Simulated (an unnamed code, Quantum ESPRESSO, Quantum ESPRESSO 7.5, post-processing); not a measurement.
# Be(0001), 4 layers: capacitance across a vacuum gap

Wanted: the capacitance of Be(0001), 4 layers by the effective screening medium.

Calculated with Quantum ESPRESSO 7.5; plane-wave DFT, PBEsol, GBRV ultrasoft pseudopotentials (geometry by the unnamed code with PAW datasets; geometry under PBE).

Experimental background.

For Be (polycrystalline sample, no single face), “Anisotropic work function of elemental crystals” (2019, arxiv:1902.07811) quotes earlier work: work function, loosely compared (polycrystalline sample, no single face) 4.98 eV.

Most raw output is cut from this account.

### Step 1. The starting structure

The cell holds 4 atoms: 4 Be. Cell: a = 2.290 Å, b = 2.290 Å, c = 20.383 Å, α = 90.0°, β = 90.0°, γ = 60.0°. It derives from Be. Vacuum lies along c.

### Step 2. Relaxation with the unnamed code

The geometry comes first, from a plane-wave PAW code, so that the later runs on this slab share one structure.

Contents of input.yaml:

```yaml
crystal:
  lattice:
    - [2.29, 0.0, 0.0]
    - [1.145, 1.9831981747, 0.0]
    - [0.0, 0.0, 20.382645]
  atoms:
    - { symbol: Be, position: [0.6666666667, 0.6666666667, 0.3679600955] }
    - { symbol: Be, position: [0.0, 0.0, 0.4559866985] }
    - { symbol: Be, position: [0.6666666667, 0.6666666667, 0.5440133015] }
    - { symbol: Be, position: [0.0, 0.0, 0.6320399045] }
kpoints:
  mp_grid: { grid: [12, 12, 1] }
hamiltonian:
  xc: pbe
scf:
  occupations: { method: fermi_dirac, width: 0.1 }
  convergence: { dr2_threshold: 1.0e-08 }
efield:
  axis: 3
  dipole_correction: true
  ramp_position: 0.97
  ramp_width: 0.04
relax:
  f_tol: 0.01
  constraints: [{ sites: [0, 1] }]
output:
  write_potential: true
  write_density: true
  volumetric_format: npy
```

Command:

```console
dft run input.yaml --threads 2 --pin off --max-ram 4096MiB --backend cpu --events-out ev --progress --plain --runs-dir out
```

Wall time 3.8 s (2 threads of Arm Neoverse V2, shared host); peak memory 0.32 GiB; 6.6 s of CPU time.

Relaxation path:

```tsv
step	energy less that of the first step (eV)	largest force component (eV/Å)
1	0.0000	0.1137
2	-0.0014	0.0544
3	-0.0019	0.0021
```

Forces are held to the 6 operations that the run works with; a distortion that breaks them can't arise in this run.

The atoms that moved most (Å):

```tsv
atom	dx	dy	dz	length
Be4	0.000	0.000	0.034	0.034
```

The relaxed structure:

```cif
data_structure
_symmetry_space_group_name_H-M 'P 1'
_symmetry_Int_Tables_number 1
_cell_length_a 2.2900
_cell_length_b 2.2900
_cell_length_c 20.3826
_cell_angle_alpha 90.000
_cell_angle_beta 90.000
_cell_angle_gamma 60.000
_cell_volume 92.57
loop_
_atom_site_label
_atom_site_type_symbol
_atom_site_fract_x
_atom_site_fract_y
_atom_site_fract_z
_atom_site_occupancy
Be1 Be 0.66667 0.66667 0.36796 1
Be2 Be 0.00000 0.00000 0.45599 1
Be3 Be 0.66667 0.66667 0.54398 1
Be4 Be 0.00000 0.00000 0.63370 1
```

 Held were the atoms numbered 1 and 2; the forces quoted are those on the free ones.

Numbers from this step:

```
free energy                     : -370.0131 eV
energy at zero smearing         : -369.9861 eV
smearing term TS                : 0.05388 eV
Fermi energy                    : -0.8726 eV
symmetry operations             : 6
work function of the upper face : 5.323 eV
work function of the lower face : 5.334 eV
dipole along the normal         : 2.83e-4 e·Å
```

### Step 3. SCF with pw.x: charge -0.0136 e

ESM with bc3 puts vacuum below and a metal electrode at the cell's upper end, z = c/2, which holds the counter charge and sets the zero of potential. tot_charge counts missing electrons, so a negative value adds electrons. The energies and forces that the log prints for charged cells are not used here.

Level of this step: plane-wave DFT, PBEsol, GBRV ultrasoft pseudopotentials (Quantum ESPRESSO 7.5).

Contents of q0.in:

```
&control
  prefix = 'q0'
  outdir = './out'
  pseudo_dir = './pseudo'
  calculation = 'scf'
  tprnfor = .true.
/
&system
  ibrav = 0
  nat = 4
  ntyp = 1
  ecutwfc = 40
  ecutrho = 200
  occupations = 'smearing'
  smearing = 'mv'
  degauss = 0.02
  assume_isolated = 'esm'
  esm_bc = 'bc3'
  tot_charge = -0.0136
/
&electrons
  conv_thr = 1e-08
  mixing_beta = 0.4
  electron_maxstep = 120
  mixing_mode = 'local-TF'
/
ATOMIC_SPECIES
  Be  9.0122  be_pbesol_v1.4.uspp.F.UPF
CELL_PARAMETERS angstrom
  2.29000000001942 0.00000000000000 0.00000000000000
  1.14500000000971 1.98319817468318 0.00000000000000
  0.00000000000000 0.00000000000000 20.38264500000000
ATOMIC_POSITIONS crystal
  Be  0.666666666667 0.666666666667 -0.010216022798
  Be  0.000000000000 0.000000000000 0.077810580202
  Be  0.666666666667 0.666666666667 0.165800000394
  Be  -0.000000000000 0.000000000000 0.255522753107
K_POINTS automatic
  12 12 1 0 0 0
```

Command:

```console
OMP_NUM_THREADS=1 mpirun -n 2 pw.x -nk 2 -in q0.in > q0.out
```

Read from the output:

* Fermi energy: -3.502 eV
* vacuum line at the lower end of the cell, over the Fermi level: 5.421 eV
* slope of the potential above: -0.5410 eV/Å
* vacuum line at the upper end of the cell, over the Fermi level: 3.502 eV

Electrostatic potential energy of an electron; zero at the Fermi level. Potential energy, planar mean against z:

```tsv
z (Å)	potential energy, planar mean (eV)
-10.0	5.42
-9.5	5.42
-9.0	5.42
-8.5	5.42
-8.0	5.42
-7.5	5.42
-7.0	5.42
-6.5	5.42
-6.0	5.42
-5.5	5.42
-5.0	5.42
-4.5	5.42
-4.0	5.42
-3.5	5.41
-3.0	5.39
-2.5	5.32
-2.0	5.02
-1.5	3.94
-1.0	0.364
-0.5	-6.88
0.0	-7.44
0.5	-1.90
1.0	-3.39
1.5	-7.80
2.0	-5.99
2.5	-1.17
3.0	-6.39
3.5	-7.81
4.0	-2.87
4.5	-1.77
5.0	-7.44
5.5	-6.92
6.0	0.406
6.5	3.84
7.0	4.76
7.5	4.83
8.0	4.65
8.5	4.41
9.0	4.15
9.5	3.88
10.0	3.60
```

By routine:

```tsv
routine	calls
PWSCF	1
electrons	1
c_bands	26
cegterg	260
h_psi	2020
fftw	22810
vloc_psi	2020
mix_rho	26
sum_band	26
ffts	3128
calbec	2320
add_vuspsi	2020
h_psi:calbec	2020
s_psi	2020
```

The run needed 26 iterations to bring the estimated error under 1e-08 Ry.

Inside the slab this potential holds the local part of the pseudopotentials, which can be repulsive at the nuclei; only its value in the vacuum has a meaning of its own.

Gauss's law asks for a slope of 180.95 q/A = -0.542 eV/Å in the gap; the run gives -0.541.

### Step 4. Ground state: charge -0.0068 e

The charge is stepped; where the run before has converged, its density is the start.

q1.in, as its differences from the input of step 3:

```diff
@@ -1,3 +1,3 @@
 &control
-  prefix = 'q0'
+  prefix = 'q1'
   outdir = './out'
@@ -18,3 +18,3 @@
   esm_bc = 'bc3'
-  tot_charge = -0.0136
+  tot_charge = -0.0068
 /
@@ -25,2 +25,3 @@
   mixing_mode = 'local-TF'
+  startingpot = 'file'
 /
```

Command:

```console
cp -r out/q0.save out/q1.save
OMP_NUM_THREADS=1 mpirun -n 2 pw.x -nk 2 -in q1.in > q1.out
```

This step gave:

* Fermi energy: -4.442 eV
* vacuum line at the lower end of the cell, over the Fermi level: 5.422 eV
* slope of the potential above: -0.2701 eV/Å
* vacuum line at the upper end of the cell, over the Fermi level: 4.443 eV

The electrode's potential over the Fermi level goes from 3.502 to 4.443 eV, the far face's from 5.421 to 5.422 eV.

### Step 5. Self-consistent run

q2.in, as its differences from the input of step 4:

```diff
@@ -1,3 +1,3 @@
 &control
-  prefix = 'q1'
+  prefix = 'q2'
   outdir = './out'
@@ -18,3 +18,3 @@
   esm_bc = 'bc3'
-  tot_charge = -0.0068
+  tot_charge = 0.0
 /
```

Command:

```console
cp -r out/q1.save out/q2.save
OMP_NUM_THREADS=1 mpirun -n 2 pw.x -nk 2 -in q2.in > q2.out
```

Read from the output:

```
Fermi energy                                                   : -5.396 eV
vacuum line at the lower end of the cell, over the Fermi level : 5.415 eV
slope of the potential above                                   : 0.001024 eV/Å
vacuum line at the upper end of the cell, over the Fermi level : 5.396 eV
```

The run needed 23 iterations to bring the estimated error under 1e-08 Ry.

The electrode's potential over the Fermi level goes from 4.443 to 5.396 eV, the far face's from 5.422 to 5.415 eV.

### Step 6. Self-consistent run: charge 0.0068 e

q3.in, as its differences from the input of step 5:

```diff
@@ -1,3 +1,3 @@
 &control
-  prefix = 'q2'
+  prefix = 'q3'
   outdir = './out'
@@ -18,3 +18,3 @@
   esm_bc = 'bc3'
-  tot_charge = 0.0
+  tot_charge = 0.0068
 /
```

Command:

```console
cp -r out/q2.save out/q3.save
OMP_NUM_THREADS=1 mpirun -n 2 pw.x -nk 2 -in q3.in > q3.out
```

This step gave:

| Property | Result |
| --- | --- |
| Fermi energy | -6.359 eV |
| vacuum line at the lower end of the cell, over the Fermi level | 5.409 eV |
| slope of the potential above | 0.2722 eV/Å |
| vacuum line at the upper end of the cell, over the Fermi level | 6.359 eV |

The electrode's potential over the Fermi level goes from 5.396 to 6.359 eV, the far face's from 5.415 to 5.409 eV.

### Step 7. Ground state: charge 0.0136 e

q4.in, as its differences from the input of step 6:

```diff
@@ -1,3 +1,3 @@
 &control
-  prefix = 'q3'
+  prefix = 'q4'
   outdir = './out'
@@ -18,3 +18,3 @@
   esm_bc = 'bc3'
-  tot_charge = 0.0068
+  tot_charge = 0.0136
 /
```

Command:

```console
cp -r out/q3.save out/q4.save
OMP_NUM_THREADS=1 mpirun -n 2 pw.x -nk 2 -in q4.in > q4.out
```

Numbers from this step:

- Fermi energy: -7.330 eV
- vacuum line at the lower end of the cell, over the Fermi level: 5.405 eV
- slope of the potential above: 0.5434 eV/Å
- vacuum line at the upper end of the cell, over the Fermi level: 7.330 eV

The electrode's potential over the Fermi level goes from 6.359 to 7.330 eV, the far face's from 5.409 to 5.405 eV.

### Step 8. Self-consistent run: charge 0.0272 e

q5.in, as its differences from the input of step 7:

```diff
@@ -1,3 +1,3 @@
 &control
-  prefix = 'q4'
+  prefix = 'q5'
   outdir = './out'
@@ -18,3 +18,3 @@
   esm_bc = 'bc3'
-  tot_charge = 0.0136
+  tot_charge = 0.0272
 /
```

Command:

```console
cp -r out/q4.save out/q5.save
OMP_NUM_THREADS=1 mpirun -n 2 pw.x -nk 2 -in q5.in > q5.out
```

Read from the output:

```
Fermi energy                                                   : -9.294 eV
vacuum line at the lower end of the cell, over the Fermi level : 5.389 eV
slope of the potential above                                   : 1.086 eV/Å
vacuum line at the upper end of the cell, over the Fermi level : 9.295 eV
```

The electrode's potential over the Fermi level goes from 7.330 to 9.295 eV, the far face's from 5.405 to 5.389 eV.

Gauss's law asks for a slope of 180.95 q/A = 1.084 eV/Å in the gap; the run gives 1.086.

Each curve counts from the Fermi level of its own run.

The potential energy (potential at -0.0136 e) oscillates, so the rows of the table below give means over windows of 1.81 Å about each position, cut where the curve ends. Its maxima inside the range that stand out by 2 % of the span (Å: eV): 0.7: -1.04, 2.5: -1.14, 4.3: -0.828, 7.4: 4.85. Its minima: -0.2: -7.60, 1.6: -7.84, 3.4: -7.87, 5.2: -7.63.

The runs together. Potential energy against z; means over each step:

```tsv
z (Å)	potential at -0.0136 e (eV)	potential at -0.0068 e (eV)	potential at 0 e (eV)	potential at 0.0068 e (eV)	potential at 0.0136 e (eV)	potential at 0.0272 e (eV)
-9.29	5.42	5.42	5.41	5.41	5.41	5.39
-7.47	5.42	5.42	5.41	5.41	5.41	5.39
-5.66	5.42	5.42	5.41	5.41	5.40	5.39
-3.85	5.41	5.41	5.41	5.40	5.40	5.38
-2.04	4.63	4.63	4.63	4.62	4.62	4.60
-0.23	-4.42	-4.42	-4.42	-4.42	-4.42	-4.43
1.58	-4.92	-4.92	-4.93	-4.93	-4.93	-4.93
3.39	-4.92	-4.92	-4.92	-4.92	-4.93	-4.93
5.20	-4.47	-4.46	-4.46	-4.46	-4.46	-4.47
7.01	4.25	4.39	4.54	4.69	4.84	5.16
8.82	4.24	4.81	5.39	5.98	6.58	7.80
```

### Step 9. Potential against charge, and the capacitance

Numbers from this step:

* mean capacitance (straight-line fit): 2.484 μF/cm²
* effective gap ε₀/C: 3.565 Å

Table of electrode's potential less the Fermi level by charge of the slab:

```tsv
charge of the slab (1e13 e/cm²)	electrode's potential less the Fermi level (eV)
-2.99	3.50
-1.50	4.44
0.00	5.40
1.50	6.36
2.99	7.33
5.99	9.29
```

The differential capacitance by charge of the slab:

```tsv
charge of the slab (1e13 e/cm²)	differential capacitance (μF/cm²)
-2.25	2.55
-0.75	2.51
0.75	2.49
2.25	2.47
4.49	2.44
```

### Step 10. SCF with pw.x: constant Fermi level -5.0 eV

GC-SCF turns the question round: the Fermi level is set (gcscf_mu, against the electrode) and the charge is found.

mu0.in, as its differences from the input of step 8:

```diff
@@ -1,3 +1,3 @@
 &control
-  prefix = 'q5'
+  prefix = 'mu0'
   outdir = './out'
@@ -18,10 +18,14 @@
   esm_bc = 'bc3'
-  tot_charge = 0.0272
+  lgcscf = .true.
+  gcscf_mu = -5.0
+  gcscf_conv_thr = 0.001
 /
 &electrons
-  conv_thr = 1e-08
-  mixing_beta = 0.4
-  electron_maxstep = 120
-  mixing_mode = 'local-TF'
-  startingpot = 'file'
+  conv_thr = 1e-09
+  mixing_beta = 0.2
+  electron_maxstep = 160
+  mixing_mode = 'TF'
+  diagonalization = 'rmm-davidson'
+  diago_rmm_conv = .false.
+  diago_full_acc = .true.
 /
```

Command:

```console
OMP_NUM_THREADS=1 mpirun -n 2 pw.x -nk 2 -in mu0.in > mu0.out
```

This step gave:

```
Fermi energy                                                   : -5.000 eV
charge found by GC-SCF                                         : -0.002800 e
vacuum line at the lower end of the cell, over the Fermi level : 5.408 eV
slope of the potential above                                   : -0.1106 eV/Å
vacuum line at the upper end of the cell, over the Fermi level : 5.000 eV
```

Electrostatic potential energy of an electron; zero at the Fermi level. The potential energy, planar mean by z:

```tsv
z (Å)	potential energy, planar mean (eV)
-10.0	5.41
-9.5	5.41
-9.0	5.41
-8.5	5.41
-8.0	5.41
-7.5	5.41
-7.0	5.41
-6.5	5.41
-6.0	5.41
-5.5	5.41
-5.0	5.41
-4.5	5.41
-4.0	5.41
-3.5	5.40
-3.0	5.38
-2.5	5.31
-2.0	5.01
-1.5	3.93
-1.0	0.353
-0.5	-6.89
0.0	-7.45
0.5	-1.90
1.0	-3.40
1.5	-7.81
2.0	-5.99
2.5	-1.18
3.0	-6.40
3.5	-7.81
4.0	-2.88
4.5	-1.78
5.0	-7.44
5.5	-6.92
6.0	0.411
6.5	3.90
7.0	4.95
7.5	5.20
8.0	5.22
8.5	5.18
9.0	5.13
9.5	5.08
10.0	5.02
```

Gauss's law asks for a slope of 180.95 q/A = -0.112 eV/Å in the gap; the run gives -0.111.

### Step 11. Ground state: constant Fermi level -3.0 eV

mu1.in, as its differences from the input of step 10:

```diff
@@ -1,3 +1,3 @@
 &control
-  prefix = 'mu0'
+  prefix = 'mu1'
   outdir = './out'
@@ -19,3 +19,3 @@
   lgcscf = .true.
-  gcscf_mu = -5.0
+  gcscf_mu = -3.0
   gcscf_conv_thr = 0.001
```

Command:

```console
OMP_NUM_THREADS=1 mpirun -n 2 pw.x -nk 2 -in mu1.in > mu1.out
```

This step gave:

* Fermi energy: -3.000 eV
* charge found by GC-SCF: -0.01726 e
* vacuum line at the lower end of the cell, over the Fermi level: 5.421 eV
* slope of the potential above: -0.6868 eV/Å
* vacuum line at the upper end of the cell, over the Fermi level: 3.000 eV

Gauss's law asks for a slope of 180.95 q/A = -0.688 eV/Å in the gap; the run gives -0.687.

### Step 12. SCF with pw.x: between two electrodes with a field of -0.004 Ry/bohr

bc2 puts electrodes at both ends of the cell; esm_efield times the cell length sets the bias between them, and the slab stays neutral.

Contents of bc2.in:

```
&control
  prefix = 'bc2'
  outdir = './out'
  pseudo_dir = './pseudo'
  calculation = 'scf'
  tprnfor = .true.
/
&system
  ibrav = 0
  nat = 4
  ntyp = 1
  ecutwfc = 40
  ecutrho = 200
  occupations = 'smearing'
  smearing = 'mv'
  degauss = 0.02
  assume_isolated = 'esm'
  esm_bc = 'bc2'
  esm_efield = -0.004
/
&electrons
  conv_thr = 1e-07
  mixing_beta = 0.4
  electron_maxstep = 120
  mixing_mode = 'local-TF'
/
ATOMIC_SPECIES
  Be  9.0122  be_pbesol_v1.4.uspp.F.UPF
CELL_PARAMETERS angstrom
  2.29000000001942 0.00000000000000 0.00000000000000
  1.14500000000971 1.98319817468318 0.00000000000000
  0.00000000000000 0.00000000000000 20.38264500000000
ATOMIC_POSITIONS crystal
  Be  0.666666666667 0.666666666667 -0.132869387953
  Be  0.000000000000 0.000000000000 -0.044842784953
  Be  0.666666666667 0.666666666667 0.043146635239
  Be  -0.000000000000 0.000000000000 0.132869387953
K_POINTS automatic
  12 12 1 0 0 0
```

Command:

```console
OMP_NUM_THREADS=1 mpirun -n 2 pw.x -nk 2 -in bc2.in > bc2.out
```

Read from the output:

| Item | Value |
| --- | --- |
| Fermi energy | -6.454 eV |
| slope of the potential below | 0.1739 eV/Å |
| vacuum line at the lower end of the cell, over the Fermi level | 4.358 eV |
| slope of the potential above | 0.1741 eV/Å |
| vacuum line at the upper end of the cell, over the Fermi level | 6.454 eV |

(Continued in part 2 of 2.)

[Logs are printed without paths, hosts, clocks, repeated set-up lines and the standing remarks that a program may print on its own settings, such as how far it seeks lower states.]

[Hosts, paths, dates, database ids (printed as entryN), source tags and the programs' standing remarks are cut or masked in the printed files.]

[Maps of the electrostatic potential energy from the unnamed code leave out the sawtooth potential of an applied field or a dipole correction, so their vacuum need not be flat; planar profiles and work functions include it.]
